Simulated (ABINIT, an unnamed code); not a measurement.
# Excitons of BaS (Fm-3m): kernels and approximations, part 2 of 3

Aim: the absorption spectrum of BaS (Fm-3m) with electron-hole interaction, and what each part of the kernel does.

ABINIT 10.8.3 and the unnamed code; PBE and many-body steps on it, plane waves. Known limits of the many-body steps: not at the basis limit; no spin-orbit coupling; bindings not settled in the k mesh.

So far. Step 5 (Excitons): The lowest state lies at 3.178 eV, 0.536 eV under the direct gap. Step 6 (Triplet (no exchange term)): The lowest triplet lies at 3.156 eV; without spin-orbit coupling triplets are dark, so no spectrum is read.

## 7. Beyond Tamm-Dancoff

Level of this step: Bethe-Salpeter equation on PBE with a scissors shift, plane waves, norm-conserving pseudopotentials (ABINIT).

File run.abi:

```
acell 3*1.0 Angstrom
rprim 
  -0.000000000000 3.193750000000 3.193750000000
  3.193750000000 -0.000000000000 3.193750000000
  3.193750000000 3.193750000000 -0.000000000000
ntypat 2
znucl 56 16
natom 2
typat 1 2
xred 
  0.000000000000 0.000000000000 0.000000000000
  0.500000000000 0.500000000000 0.500000000000
pp_dirpath "pseudos"
pseudos "Ba.upf, S.upf"
ecut 20
ngkpt 4 4 4
nshiftk 1
shiftk 0 0 0
kptopt 1
chksymbreak 0
istwfk *1
occopt 1
irdwfk 1
optdriver 99
bs_calctype 1
mbpt_sciss 1.442 eV
bs_loband 6
nband 14
bs_exchange_term 1
bs_coulomb_term 11
bs_coupling 1
bs_algorithm 1
bs_freq_mesh 0 8 0.05 eV
zcut 0.15 eV
ecuteps 4
ecutwfn 12
inclvkb 2
irdscr 1
indata_prefix "in"
outdata_prefix "out"
tmpdata_prefix "tmp"
```

Launch:

```console
> OMP_NUM_THREADS=1 mpirun -n 8 abinit run.abi > log
```

Numbers of over 12 decimals in the logs are rounded to 6 here.

The log of the run:

```text
.Version 10.8.3 of ABINIT. v10.8.2 released Aug 2026.

 Symmetries : space group Fm -3 m (#225); Bravais cF (face-center cubic)
[... echo of the input left out ...]
== DATASET  1 ==================================================================
-   mpi_nproc: 8, omp_nthreads: 1 (-1 if OMP is not activated)

--- !DatasetInfo
iteration_state: {dtset: 1, }
dimensions: {natom: 2, nkpt: 8, mband: 14, nsppol: 1, nspinor: 1, nspden: 1, mpw: 893, }
cutoff_energies: {ecut:  12.0, pawecutdg:  -1.0, }
electrons: {nelect:   1.60000000E+01, charge:   0.00000000E+00, occopt:   1.00000000E+00, tsmear:   1.00000000E-02, }

 Exciton: Calculation of dielectric properties by solving the Bethe-Salpeter equation
 in frequency domain and reciprocal space on a transitions basis set.
 Based on a program developed by L. Reining, V. Olevano, F. Sottile,
 S. Albrecht, and G. Onida. Incorporated in ABINIT by M. Giantomassi.

.Using double precision arithmetic ; gwpc =  8

[... cell and pseudopotentials left out ...]
--------------------------------------------------------------------------------

 ==== K-mesh for the wavefunctions ====
 Number of points in the irreducible wedge :     8
[... list of points left out ...]
 Together with 48 symmetry operations and time-reversal symmetry
 yields    64 points in the full Brillouin Zone.

 ==== Q-mesh for the screening function ====
 Number of points in the irreducible wedge :     8
[... list of points left out ...]
 Together with 48 symmetry operations and time-reversal symmetry
 yields    64 points in the full Brillouin Zone.

 vcoul_init : cutoff-mode = AUXILIARY_FUNCTION
 q-points for optical limit:   1
     1)      0.000010    0.000020    0.000030
 setmesh: FFT mesh size selected  =    24x   24x   24
[...]
q = (  0.000000  0.000000  1.109147) [r.l.u.]
 q = (  0.000000  0.960550  0.960550) [r.l.u.]
 q = (  0.960550  0.000000  0.960550) [r.l.u.]
 q = (  0.960550  0.960550  0.000000) [r.l.u.]
 Number of electrons calculated from density =   15.9975; Expected =   16.0000
 average of density, n =  0.036385
 r_s =    1.8721
 omega_plasma =   18.4000 [eV]

. Writing resonant excitonic Hamiltonian on file out_BSR; file size=   0.01 [Gb].
. Writing coupling excitonic Hamiltonian on file out_BSC; file size=   0.01 [Gb].
. Direct diagonalization of the full excitonic Hamiltonian, Matrix size= 2304
. Using LAPACK sequential version to solve FHv = ev with H positive definite.
 First excitonic eigenvalue:    3.18 [eV].
 Last  excitonic eigenvalue:   12.11 [eV].

 GW  direct gap       3.71  0.00 [eV]
 EXC direct gap       3.18  0.00 [eV]
 EXC binding energy   0.54  0.00 [eV]

 Excitonic eigenvalues up to the GW energy gap [eV]
*** (  3.18  0.00)
*** (  3.18  0.00)
*** (  3.18  0.00)
[...]
*** (  3.56  0.00)
*** (  3.57  0.00)

 Macroscopic dielectric function:
 omega [eV] <KS_RPA_nlf>  <GW_RPA_nlf>  <BSE>
   0.0000   4.8209   0.0000   3.9420   0.0000   4.1390   0.0000
   0.0500   4.8214   0.0032   3.9422   0.0012   4.1393   0.0017
   0.1000   4.8230   0.0063   3.9428   0.0023   4.1401   0.0034
[...]
0.4000   4.8549   0.0262   3.9545   0.0094   4.1572   0.0139
   0.4500   4.8641   0.0297   3.9578   0.0106   4.1621   0.0157

 Writing KS-RPA macroscopic dielectric function without local fields to file: out_RPA_NLF_MDF
 Writing GW-RPA macroscopic dielectric function without local fields to file: out_GW_NLF_MDF
 Writing EXC Macroscopic dielectric function to file: out_EXC_MDF

== END DATASET(S) ==============================================================
================================================================================

 -outvars: echo values of variables after computation  --------
           etotal      0.0000000000E+00
            nband          14
             nkpt           8
          spgroup         225
 [... the other variables as echoed above ...]

 Calculation completed.
```

Numbers from this step:

```yaml
direct_gap_of_the_transition_levels: 3.714 eV
transitions_in_the_window: 1152
lowest_state: 3.18 eV
binding_of_the_lowest_state_below_the_direct_gap: 0.5341 eV
coulomb_term_of_one_mesh_cell: 0.5362 eV
```

The binding is 1.00 times the screened Coulomb term of one mesh cell (0.54 eV), so it is not shown settled.

The lowest state lies at 3.180 eV, 0.534 eV under the direct gap.

The ε₂ has structure finer than the step of the table below, so its rows give means over 0.25 eV, whole bins alone (the curve runs from 0 to 7.95 eV). Peaks (eV: height): BSE 3.200: 3.37, 3.900: 4.06, 5.000: 5.26, 5.650: 10.8, 6.400: 8.71; no electron-hole interaction 3.700: 2.90, 4.450: 3.67, 5.500: 5.87, 6.300: 7.99, 6.900: 8.10, 7.550: 6.84; Kohn-Sham, no shift 3.000: 3.69, 4.100: 5.91, 4.850: 7.95, 5.450: 8.11, 6.100: 6.86, 6.750: 7.09, 7.600: 6.30.

Mean over the three Cartesian directions of q; broadening 0.15 eV; transition window only. Limits: finite bands, cutoff and mesh; no spin-orbit coupling; exciton not shown settled in the k mesh. Table of ε₂ by photon energy; means over each step:

| photon energy (eV) | BSE | no electron-hole interaction | Kohn-Sham, no shift |
| --- | --- | --- | --- |
| 0.25 | 0.00860 | 0.00584 | 0.0161 |
| 0.50 | 0.0176 | 0.0118 | 0.0335 |
| 0.75 | 0.0273 | 0.0182 | 0.0539 |
| 1.00 | 0.0382 | 0.0251 | 0.0804 |
| 1.25 | 0.0512 | 0.0329 | 0.119 |
| 1.50 | 0.0673 | 0.0419 | 0.184 |
| 1.75 | 0.0887 | 0.0527 | 0.331 |
| 2.00 | 0.119 | 0.0663 | 0.872 |
| 2.25 | 0.167 | 0.0843 | 2.41 |
| 2.50 | 0.259 | 0.110 | 1.38 |
| 2.75 | 0.496 | 0.150 | 1.54 |
| 3.00 | 1.53 | 0.225 | 3.12 |
| 3.25 | 2.72 | 0.411 | 1.60 |
| 3.50 | 1.38 | 1.20 | 1.97 |
| 3.75 | 2.52 | 2.42 | 2.84 |
| 4.00 | 2.99 | 1.22 | 4.87 |
| 4.25 | 1.92 | 1.96 | 3.67 |
| 4.50 | 3.78 | 2.93 | 2.94 |
| 4.75 | 3.77 | 1.47 | 6.34 |
| 5.00 | 4.77 | 2.28 | 5.77 |
| 5.25 | 3.22 | 3.08 | 5.18 |
| 5.50 | 6.31 | 5.19 | 7.21 |
| 5.75 | 8.63 | 3.07 | 6.17 |
| 6.00 | 3.89 | 3.46 | 6.43 |
| 6.25 | 5.91 | 6.99 | 5.85 |
| 6.50 | 7.20 | 4.99 | 5.91 |
| 6.75 | 5.14 | 6.00 | 6.69 |
| 7.00 | 4.73 | 6.78 | 5.34 |
| 7.25 | 4.30 | 6.25 | 4.89 |
| 7.50 | 4.50 | 6.52 | 6.23 |
| 7.75 | 4.21 | 5.60 | 5.84 |

## 8. Dielectric constant by perturbation theory

This step: unnamed code; DFT, PBE, linear response to an electric field, plane waves, PAW.

The response to a uniform field gives ε∞, a yardstick for the screening that GW builds on its mesh.

File input.yaml:

```yaml
crystal:
  lattice:
    - [0.0, 3.19375, 3.19375]
    - [3.19375, 0.0, 3.19375]
    - [3.19375, 3.19375, 0.0]
  atoms:
    - { symbol: Ba, position: [0.0, 0.0, 0.0] }
    - { symbol: S, position: [0.5, 0.5, 0.5] }
kpoints:
  mp_grid: { grid: [6, 6, 6] }
hamiltonian:
  xc: pbe
scf:
  occupations: { method: fixed }
dielectric: {}
```

Launch:

```console
> dft run input.yaml --threads 8 --pin off --max-ram 14745MiB --backend cpu --events-out ev --progress --plain --runs-dir out
```

The log of the run:

```text
Engine: dft, x86_64-unknown-linux-gnu
Pseudopotentials: kind: paw
Pseudopotential: Ba, paw, valence charge 10, recommended cutoff 420 eV (normal), Ba.paw
Pseudopotential: S, paw, valence charge 6, recommended cutoff 420 eV (normal), S.paw
Functional definition: PBE
  parameter kappa = 0.804
  parameter beta = 0.066725
  exchange = pbe_x(kappa = kappa, mu = beta*pi^2/3)
  correlation = pbe_c(beta = beta)
[...]
site 0:
         2.60885    0.00000    0.00000
        -0.00000    2.60885   -0.00000
         0.00000   -0.00000    2.60885
    site 1:
        -2.60885   -0.00000   -0.00000
         0.00000   -2.60885    0.00000
        -0.00000    0.00000   -2.60885
  Z* charge neutrality: 3.445e-3 e pre-enforcement
  solved inside a basis spanned on kpoints, on 6×6×6 k-points, its susceptibility summed on 10×10×10: ε∞ is read to err by 1.4e-2, Z* by 1.3e-2 e (field_mesh: kpoints solves on kpoints); Z* is corrected for what the basis lacks
[key lines of the parts left out:]
SCF converged after 7 iterations
Free energy (F): -6855.860788 eV
Fermi energy:    5.790553 eV
```

It took 1.9 s on 8 threads; peak memory 0.53 GiB.

The field response gives a mean ε∞ of 4.79, which the model screening below takes as its input.

## 9. Model screening

This step: ABINIT 10.8.3; Bethe-Salpeter equation on PBE with a scissors shift, plane waves, norm-conserving pseudopotentials.

Changes to run.abi since step 7:

```diff
@@ -29,6 +29,6 @@
 bs_exchange_term 1
-bs_coulomb_term 11
-bs_coupling 1
-bs_algorithm 1
-bs_freq_mesh 0 8 0.05 eV
+bs_coulomb_term 21
+bs_coupling 0
+bs_algorithm 2
+bs_freq_mesh 0 10 0.1 eV
 zcut 0.15 eV
@@ -37,3 +37,6 @@
 inclvkb 2
-irdscr 1
+mdf_epsinf 4.79
+irdden 1
+bs_haydock_niter 300
+bs_haydock_tol -0.02 0
 indata_prefix "in"
```

Launch:

```console
> OMP_NUM_THREADS=1 mpirun -n 8 abinit run.abi > log
```

The log of the run:

```text
.Version 10.8.3 of ABINIT. v10.8.2 released Aug 2026.

 Symmetries : space group Fm -3 m (#225); Bravais cF (face-center cubic)
[... echo of the input left out ...]
== DATASET  1 ==================================================================
-   mpi_nproc: 8, omp_nthreads: 1 (-1 if OMP is not activated)

--- !DatasetInfo
iteration_state: {dtset: 1, }
dimensions: {natom: 2, nkpt: 8, mband: 14, nsppol: 1, nspinor: 1, nspden: 1, mpw: 893, }
cutoff_energies: {ecut:  12.0, pawecutdg:  -1.0, }
[...]
0.1000   4.8230   0.0063   3.9428   0.0023   4.2651   0.0034
   0.2000   4.8293   0.0128   3.9451   0.0047   4.2685   0.0068
[...]
0.8000   4.9640   0.0583   3.9926   0.0195   4.3380   0.0289
   0.9000   5.0055   0.0684   4.0064   0.0222   4.3585   0.0331

== END DATASET(S) ==============================================================
================================================================================

 -outvars: echo values of variables after computation  --------
           etotal      0.0000000000E+00
            nband          14
             nkpt           8
          spgroup         225
 [... the other variables as echoed above ...]

 Calculation completed.
```

Numbers from this step:

| Property | Result |
| --- | --- |
| direct gap of the transition levels | 3.714 eV |
| transitions in the window | 1152 |
| Coulomb term of one mesh cell | 0.5307 eV |

The ε₂ has structure finer than the step of the table below, so its rows give means over 0.5 eV, whole bins alone (the curve runs from 0 to 10 eV). Peaks (eV: height): BSE 3.20: 3.21, 3.90: 4.00, 5.00: 5.64, 5.70: 10.3, 6.40: 9.10, 8.40: 5.48; no electron-hole interaction 4.40: 3.57, 5.50: 5.87, 6.30: 7.99, 6.90: 8.10, 7.50: 6.83, 8.20: 7.08, 9.00: 6.29; Kohn-Sham, no shift 3.00: 3.69, 4.10: 5.91, 4.90: 7.76, 5.40: 7.76, 6.10: 6.86, 6.70: 6.97, 7.60: 6.30.

Mean over the three Cartesian directions of q; broadening 0.15 eV; transition window only. Limits: finite bands, cutoff and mesh; no spin-orbit coupling; exciton not shown settled in the k mesh. The ε₂ by photon energy; means over each step:

| photon energy (eV) | BSE | no electron-hole interaction | Kohn-Sham, no shift |
| --- | --- | --- | --- |
| 0.5 | 0.0174 | 0.0119 | 0.0339 |
| 1.0 | 0.0379 | 0.0252 | 0.0821 |
| 1.5 | 0.0666 | 0.0421 | 0.195 |
| 2.0 | 0.118 | 0.0670 | 1.10 |
| 2.5 | 0.263 | 0.112 | 1.65 |
| 3.0 | 1.53 | 0.240 | 2.46 |
| 3.5 | 1.72 | 1.36 | 2.02 |
| 4.0 | 2.72 | 1.56 | 4.25 |
| 4.5 | 3.00 | 2.44 | 3.61 |
| 5.0 | 4.28 | 2.20 | 5.79 |
| 5.5 | 5.71 | 4.30 | 6.57 |
| 6.0 | 5.34 | 4.02 | 6.33 |
| 6.5 | 7.35 | 5.65 | 6.05 |
| 7.0 | 5.36 | 6.66 | 5.46 |
| 7.5 | 4.91 | 6.27 | 5.94 |
| 8.0 | 3.96 | 6.17 | 4.29 |
| 8.5 | 5.07 | 5.27 | 1.86 |
| 9.0 | 3.51 | 6.03 | 2.18 |
| 9.5 | 1.52 | 3.93 | 1.63 |

## 10. Empty states on the mesh, 6×6×6 mesh, 22 bands

This step: DFT, PBE, plane waves, norm-conserving pseudopotentials.

File run.abi:

```
acell 3*1.0 Angstrom
rprim 
  -0.000000000000 3.193750000000 3.193750000000
  3.193750000000 -0.000000000000 3.193750000000
  3.193750000000 3.193750000000 -0.000000000000
ntypat 2
znucl 56 16
natom 2
typat 1 2
xred 
  0.000000000000 0.000000000000 0.000000000000
  0.500000000000 0.500000000000 0.500000000000
pp_dirpath "pseudos"
pseudos "Ba.upf, S.upf"
ecut 20
ngkpt 6 6 6
nshiftk 1
shiftk 0.11 0.21 0.31
kptopt 3
chksymbreak 0
iscf -2
irdden 1
istwfk *1
nband 22
nbdbuf 4
tolwfr 1e-09
nstep 60
prtvol 0
indata_prefix "in"
outdata_prefix "out"
tmpdata_prefix "tmp"
```

The log of the run:

```text
.Version 10.8.3 of ABINIT. v10.8.2 released Aug 2026.

 Symmetries : space group Fm -3 m (#225); Bravais cF (face-center cubic)
[... echo of the input left out ...]
== DATASET  1 ==================================================================
-   mpi_nproc: 8, omp_nthreads: 1 (-1 if OMP is not activated)

--- !DatasetInfo
iteration_state: {dtset: 1, }
dimensions: {natom: 2, nkpt: 216, mband: 22, nsppol: 1, nspinor: 1, nspden: 1, mpw: 1898, }
cutoff_energies: {ecut:  20.0, pawecutdg:  -1.0, }
[...]
-0.82220   -0.27436   -0.27261   -0.27253   -0.24248    0.13229    0.13435    0.13493
   0.27124    0.27787    0.28008    0.28076    0.31373    0.31615    0.45269    0.66710
   0.66868    0.67498    0.74710    0.75608    0.75881    0.80695
 prteigrs : prtvol=0 or 1, do not print more k-points.

== END DATASET(S) ==============================================================
================================================================================

 -outvars: echo values of variables after computation  --------
            nband          22
             nkpt         216
          spgroup         225
 [... the other variables as echoed above ...]

 Calculation completed.
```

This step gave:

* gap: 2.183 eV
* k of the valence top: 0.0183, 0.035, 0.0517
* k of the conduction bottom: 0.0183, -0.465, -0.4483
* least direct gap: 2.307 eV
* k points computed: 216
* lowest point of the top converged band, above the valence top: 11.84 eV

On this mesh the gap is 2.183 eV.

## 11. Denser, shifted k mesh (6×6×6)

This step: Bethe-Salpeter equation on PBE with a scissors shift, plane waves, norm-conserving pseudopotentials.

Changes to run.abi since step 10:

```diff
@@ -20,10 +20,23 @@
 chksymbreak 0
-iscf -2
+istwfk *1
+occopt 1
+irdwfk 1
+optdriver 99
+bs_calctype 1
+mbpt_sciss 1.442 eV
+bs_loband 6
+nband 14
+bs_exchange_term 1
+bs_coulomb_term 21
+bs_coupling 0
+bs_algorithm 2
+bs_freq_mesh 0 10 0.1 eV
+zcut 0.15 eV
+ecuteps 3
+ecutwfn 12
+inclvkb 2
+mdf_epsinf 4.79
 irdden 1
-istwfk *1
-nband 22
-nbdbuf 4
-tolwfr 1e-09
-nstep 60
-prtvol 0
+bs_haydock_niter 300
+bs_haydock_tol -0.02 0
 indata_prefix "in"
```

The log of the run:

```text
.Version 10.8.3 of ABINIT. v10.8.2 released Aug 2026.

 Symmetries : space group Fm -3 m (#225); Bravais cF (face-center cubic)
[... echo of the input left out ...]
== DATASET  1 ==================================================================
-   mpi_nproc: 8, omp_nthreads: 1 (-1 if OMP is not activated)

--- !DatasetInfo
iteration_state: {dtset: 1, }
dimensions: {natom: 2, nkpt: 216, mband: 14, nsppol: 1, nspinor: 1, nspden: 1, mpw: 895, }
cutoff_energies: {ecut:  12.0, pawecutdg:  -1.0, }
[...]
0.1000   4.5195   0.0049   3.7450   0.0020   4.1224   0.0030
   0.2000   4.5243   0.0098   3.7469   0.0040   4.1254   0.0060
[...]
0.8000   4.6266   0.0433   3.7871   0.0164   4.1871   0.0255
   0.9000   4.6575   0.0503   3.7988   0.0187   4.2053   0.0291

== END DATASET(S) ==============================================================
================================================================================

 -outvars: echo values of variables after computation  --------
           etotal      0.0000000000E+00
            nband          14
             nkpt         216
          spgroup         225
 [... the other variables as echoed above ...]

 Calculation completed.
```

This step gave:

| Item | Value |
| --- | --- |
| direct gap of the transition levels | 3.748 eV |
| transitions in the window | 3888 |
| Coulomb term of one mesh cell | 0.3538 eV |

## 12. Empty states on the mesh, 8×8×8 mesh, 22 bands

This step: DFT, PBE, plane waves, norm-conserving pseudopotentials.

File run.abi:

```
acell 3*1.0 Angstrom
rprim 
  -0.000000000000 3.193750000000 3.193750000000
  3.193750000000 -0.000000000000 3.193750000000
  3.193750000000 3.193750000000 -0.000000000000
ntypat 2
znucl 56 16
natom 2
typat 1 2
xred 
  0.000000000000 0.000000000000 0.000000000000
  0.500000000000 0.500000000000 0.500000000000
pp_dirpath "pseudos"
pseudos "Ba.upf, S.upf"
ecut 20
ngkpt 8 8 8
nshiftk 1
shiftk 0.11 0.21 0.31
kptopt 3
chksymbreak 0
iscf -2
irdden 1
istwfk *1
nband 22
nbdbuf 4
tolwfr 1e-09
nstep 60
prtvol 0
indata_prefix "in"
outdata_prefix "out"
tmpdata_prefix "tmp"
```

The log of the run:

```text
.Version 10.8.3 of ABINIT. v10.8.2 released Aug 2026.

 Symmetries : space group Fm -3 m (#225); Bravais cF (face-center cubic)
[... echo of the input left out ...]
== DATASET  1 ==================================================================
-   mpi_nproc: 8, omp_nthreads: 1 (-1 if OMP is not activated)

--- !DatasetInfo
iteration_state: {dtset: 1, }
dimensions: {natom: 2, nkpt: 512, mband: 22, nsppol: 1, nspinor: 1, nspden: 1, mpw: 1899, }
cutoff_energies: {ecut:  20.0, pawecutdg:  -1.0, }
[...]
-0.82221   -0.27358   -0.27256   -0.27252   -0.24331    0.13355    0.13474    0.13507
   0.27008    0.27827    0.27952    0.27990    0.31330    0.31466    0.45137    0.67087
   0.67175    0.67546    0.74883    0.75406    0.75561    0.80256
 prteigrs : prtvol=0 or 1, do not print more k-points.

== END DATASET(S) ==============================================================
================================================================================

 -outvars: echo values of variables after computation  --------
            nband          22
             nkpt         512
          spgroup         225
 [... the other variables as echoed above ...]

 Calculation completed.
```

Numbers from this step:

| Item | Value |
| --- | --- |
| gap | 2.167 eV |
| k of the valence top | 0.0138, 0.0263, 0.0388 |
| k of the conduction bottom | 0.0138, -0.4737, -0.4612 |
| least direct gap | 2.291 eV |
| k points computed | 512 |
| lowest point of the top converged band, above the valence top | 11.57 eV |

On this mesh the gap is 2.167 eV.

## 13. Denser, shifted k mesh (8×8×8)

This step: Bethe-Salpeter equation on PBE with a scissors shift, plane waves, norm-conserving pseudopotentials.

Changes to run.abi since step 12:

```diff
@@ -20,10 +20,23 @@
 chksymbreak 0
-iscf -2
+istwfk *1
+occopt 1
+irdwfk 1
+optdriver 99
+bs_calctype 1
+mbpt_sciss 1.442 eV
+bs_loband 6
+nband 12
+bs_exchange_term 1
+bs_coulomb_term 21
+bs_coupling 0
+bs_algorithm 2
+bs_freq_mesh 0 10 0.1 eV
+zcut 0.15 eV
+ecuteps 3
+ecutwfn 12
+inclvkb 2
+mdf_epsinf 4.79
 irdden 1
-istwfk *1
-nband 22
-nbdbuf 4
-tolwfr 1e-09
-nstep 60
-prtvol 0
+bs_haydock_niter 300
+bs_haydock_tol -0.02 0
 indata_prefix "in"
```

The log of the run:

```text
.Version 10.8.3 of ABINIT. v10.8.2 released Aug 2026.

 Symmetries : space group Fm -3 m (#225); Bravais cF (face-center cubic)
[... echo of the input left out ...]
== DATASET  1 ==================================================================
-   mpi_nproc: 8, omp_nthreads: 1 (-1 if OMP is not activated)

--- !DatasetInfo
iteration_state: {dtset: 1, }
dimensions: {natom: 2, nkpt: 512, mband: 12, nsppol: 1, nspinor: 1, nspden: 1, mpw: 896, }
cutoff_energies: {ecut:  12.0, pawecutdg:  -1.0, }
[...]
0.1000   3.9264   0.0045   3.2529   0.0018   3.5872   0.0028
   0.2000   3.9309   0.0090   3.2546   0.0035   3.5900   0.0055
[...]
0.8000   4.0242   0.0396   3.2905   0.0147   3.6465   0.0233
   0.9000   4.0524   0.0459   3.3010   0.0167   3.6631   0.0267

== END DATASET(S) ==============================================================
================================================================================

 -outvars: echo values of variables after computation  --------
           etotal      0.0000000000E+00
            nband          12
             nkpt         512
          spgroup         225
 [... the other variables as echoed above ...]

 Calculation completed.
```

Numbers from this step:

| Property | Result |
| --- | --- |
| direct gap of the transition levels | 3.733 eV |
| transitions in the window | 6144 |
| Coulomb term of one mesh cell | 0.2654 eV |

(Part 2 of 3 ends here.)

[Paths, hosts, dates, memory and timing lines, banners, echoed tables and standing remarks are left out of the program output.]

[Logs are printed without paths, hosts, clocks, repeated set-up lines and the standing remarks that a program may print on its own settings, such as how far it seeks lower states.]

[Runs of the session that timed out or met a known fault of the program may be left out.]

[Hosts, paths, dates, database ids (printed as entryN), source tags and the programs' standing remarks are cut or masked in the printed files.]

[G0W0 gaps are taken among the corrected bands and points alone; a level outside them can change the order at an edge.]

[Where the unnamed code stands beside ABINIT at settings called matched, ABINIT's density can come from a denser mesh and the files from another edition; pairs whose starting gaps differed by over 0.03 eV were left out, so agreement reads better than it is.]
